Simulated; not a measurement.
# ScCd (Pm-3m): vibrational entropy S against temperature, fitted and tested on a withheld row

System: ScCd (Pm-3m), 1 Sc and 1 Cd in the cell. Cell as run: a = 3.485, b = 3.485, c = 3.485 Å, angles 90.0, 90.0, 90.0°, 2 atoms. From the study “ScCd (Pm-3m): phonons and vibrational spectra”.

Method: DFT PBEsol, scalar-relativistic, plane waves, PAW; PAW set soft_1. Settings shared by all rows: cutoff 420 eV, 12×12×12 k-mesh, 4×4×4 q-mesh, Methfessel-Paxton occupations, smearing width 0.2 eV, PAW set soft 1. The phonon runs are without spin polarisation, although the cell has an odd electron count. These are harmonic frequencies at zero temperature: anharmonic shifts, linewidths and thermal expansion are left out.

Harmonic thermodynamic functions per atom, from the density of states. Interpolated from a 4×4×4 q mesh.

Results; the value marked ? is withheld:

```csv
temperature (K),vibrational entropy S (J/mol-atom/K)
0,0.00
50,6.13
100,16.20
200,30.77
300,40.31
400,47.28
500,52.75
600,?
700,61.05
800,64.36
900,67.29
1000,69.90
```

What vibrational entropy S should the row at temperature = 600 K hold? Fit a suitable law to the other rows.

**Law.** At high temperature the harmonic entropy is S = 3R [ln(T/θ₀) + 1] + b/T², with kθ₀ the geometric mean of ħω, so S − 3R ln T is a straight line in 1/T² (3R = 24.943 J/(mol K), T in K). Only rows from 300 K up are used. In symbols, S − 3R ln T = c0 + c1 (10⁴/T²), with vibrational entropy S in J/mol-atom/K.

**Fit.** Least squares on 7 rows: the means are 0.0388556 for 10⁴/T² and -102.273 for S − 3R ln T; the sums about the means are Sxx = 0.00819644 and Sxy = 0.0356614. So c1 = Sxy/Sxx = 4.3508 and c0 = -102.273 − c1 × 0.0388556 = -102.442.

| temperature (K) | 10⁴/T² | S − 3R ln T | computed | fit | computed − fit |
| --- | --- | --- | --- | --- | --- |
| 300 | 0.11111 | -101.9617 | 40.31 | 40.313 | -0.003 |
| 400 | 0.0625 | -102.1675 | 47.28 | 47.277 | 0.003 |
| 500 | 0.04 | -102.2635 | 52.75 | 52.745 | 0.005 |
| 700 | 0.020408 | -102.3562 | 61.05 | 61.053 | -0.003 |
| 800 | 0.015625 | -102.3769 | 64.36 | 64.363 | -0.003 |
| 900 | 0.012346 | -102.3849 | 67.29 | 67.287 | 0.003 |
| 1000 | 0.01 | -102.4029 | 69.90 | 69.904 | -0.004 |

The intercept is 3R (1 − ln θ₀), so θ₀ = exp(1 − c0/3R) = 165 K, or 115 cm⁻¹.

**Prediction.** At temperature = 600 K, 10⁴/T² = 0.027778, the fit gives S − 3R ln T = -102.3211, so the law predicts 57.240 J/mol-atom/K. The computed value is 57.24 J/mol-atom/K, within one unit of its last digit of the prediction. The row lies between fitted rows, so this is an interpolation.

Measured cost: 6.3 min on 4 threads of Arm Neoverse V1, shared host (DFPT phonons, PBEsol, ScCd, 2 atoms, k-mesh 12×12×12, cutoff 420 eV, q-mesh 4×4×4).

[Logs are printed without paths, hosts, clocks, repeated set-up lines and the standing remarks that a program may print on its own settings, such as how far it seeks lower states.]

[Hosts, paths, dates, database ids (printed as entryN), source tags and the programs' standing remarks are cut or masked in the printed files.]
